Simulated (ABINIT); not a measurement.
Two runs on NaHO (P2_1/m).

```xyz
6
Lattice="3.3779 0.0000 0.0000 0.0000 3.3721 0.0000 -1.5552 0.0000 5.3870" Properties=species:S:1:pos:R:3 pbc="T T T"
Na    0.9804    0.8430    4.4085
Na    0.8423    2.5290    0.9784
H     2.5893    0.8430    2.2574
H    -0.7666    2.5290    3.1295
O    -0.6872    2.5290    4.0913
O     2.5099    0.8430    1.2957
```

The cell and positions are those that the Materials Project relaxed with its own functionals (PBE, PBE+U or r2SCAN), kept fixed.

The first (ABINIT, G0W0 on LDA, norm-conserving files, 4×4×2 mesh, 90 bands, screening to 130.6 eV, Godby-Needs plasmon pole) moved the gap on the mesh from 2.93 eV to 5.82 eV.

**Question.** What gap does the second give (ABINIT, evGW on LDA, norm-conserving files, 4×4×2 mesh, 90 bands, screening to 130.6 eV, Godby-Needs plasmon pole, carried to self-consistency)?

7.16 eV, that is +1.34 eV from the first. Updating W too weakens the screening and widens the gap further.

The 4×4×2 mesh is coarse for this cell, which bears on the long-range parts of exchange and screening.

In the updated screening the q = 0 part is built from Kohn-Sham bands under a rigid shift, the other q from the quasiparticle levels.

Wall times in the study that this comes from, which may hold more runs than are used here (ABINIT, LDA, NaHO, 6 atoms, cutoff 38 Ha), all on 8 MPI ranks of Arm Neoverse N1, shared host:

| run | k-mesh | bands | screening cutoff | frequencies | runs | wall time |
| --- | --- | --- | --- | --- | --- | --- |
| SCF | 6×6×4 | – | – | – | 1 | 56 s |
| states at fixed density | 4×4×2 | 98 | – | – | 1 | 66 s |
| screening | 4×4×2 | 90 | 4.8 Ha | plasmon pole | 1 | 1.9 min |
| G0W0 self-energy | 4×4×2 | 90 | 4.8 Ha | plasmon pole | 1 | 8.4 s |
| screening, one cycle | 4×4×2 | 90 | 4.8 Ha | plasmon pole | 8 | 18 s to 1.7 min each |
| evGW self-energy, one cycle | 4×4×2 | 90 | 4.8 Ha | plasmon pole | 4 | 3.6 to 3.8 min each |

Each time is that of one step. Some steps read the files of earlier runs, which need not all be listed here.

[Paths, hosts, dates, memory and timing lines, banners, echoed tables and standing remarks are left out of the program output.]

[Logs are printed without paths, hosts, clocks, repeated set-up lines and the standing remarks that a program may print on its own settings, such as how far it seeks lower states.]

[Runs of the session that timed out or met a known fault of the program may be left out.]

[Hosts, paths, dates, database ids (printed as entryN), source tags and the programs' standing remarks are cut or masked in the printed files.]

[G0W0 gaps are taken among the corrected bands and points alone; a level outside them can change the order at an edge.]

[Where the unnamed code stands beside ABINIT at settings called matched, ABINIT's density can come from a denser mesh and the files from another edition; pairs whose starting gaps differed by over 0.03 eV were left out, so agreement reads better than it is.]
